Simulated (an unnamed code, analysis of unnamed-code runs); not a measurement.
Entries from a set of simulations; values are calculated unless marked as measured.

## K2NiF4 (I4/mmm): does an added electron stay on Ni?

The cell holds 56 atoms: 16 K, 8 Ni and 32 F. Its edges and angles: a = 8.036 Å, b = 8.036 Å, c = 12.979 Å, α = 90.0°, β = 90.0°, γ = 90.0°. It derives from K2NiF4 (space group I4/mmm). Nearest the centre at fractional (0.250, 0.500, 0.500): F24 at 0.00 Å, Ni20 at 2.01 Å, Ni6 at 2.01 Å, K43 at 2.74 Å, K45 at 2.74 Å, K15 at 2.74 Å, K17 at 2.74 Å, F49 at 2.84 Å. The cell carries charge −1.

```
method                                 : plane-wave PAW DFT, PBEsol+U; relaxation of all atoms of a supercell at fixed charge in a uniform background; PAW set soft_1 (and 2 further levels or steps)
program                                : the unnamed code and analysis of the unnamed code runs 0.2.0
settings of one run                    : cutoff 420 eV, 1×1×1 k-mesh, smearing width 0.01 eV, sites (19, 5), host order ferromagnetic, high spin, PAW set soft 1, cell from the host's, relaxed in a run of its own, Hubbard terms Ni d U_eff 4.5 eV
cost                                   : 2 runs, 94 s in all on 8 threads of AMD EPYC 7B13 (Zen 3), shared host (the runs of this entry)
notes                                  : The cell carries charge −1 in a uniform background. The run is spin-polarised, with a total moment of 15.00 μB a cell (absolute 15.22). One k-point samples the zone, so gaps and level spacings can miss the band edges. Keep in mind: sampling at the zone centre alone can move energies of charged and open-shell states by tenths of an eV or more in cells of this size; the images are only 8.0 Å apart; gap and trapping depend on the U chosen (Ni d 4.5 eV).
carrier trapped on the chosen site     : no
size of the moment change on that site : 0.10 μB
```

With PBEsol+U (4.5 eV) (Ni d 4.5 eV) the electron does not stay on the chosen Ni atom: it is spread over about 10 atoms in effect, so no hop between such sites was computed. The magnetic order was assumed and need not be the ground state; parallel spins on neighbours help a carrier to spread. The search for lower electronic states was switched off. Another U, a hybrid or another start may give another answer.

[Logs are printed without paths, hosts, clocks, repeated set-up lines and the standing remarks that a program may print on its own settings, such as how far it seeks lower states.]

[Hosts, paths, dates, database ids (printed as entryN), source tags and the programs' standing remarks are cut or masked in the printed files.]
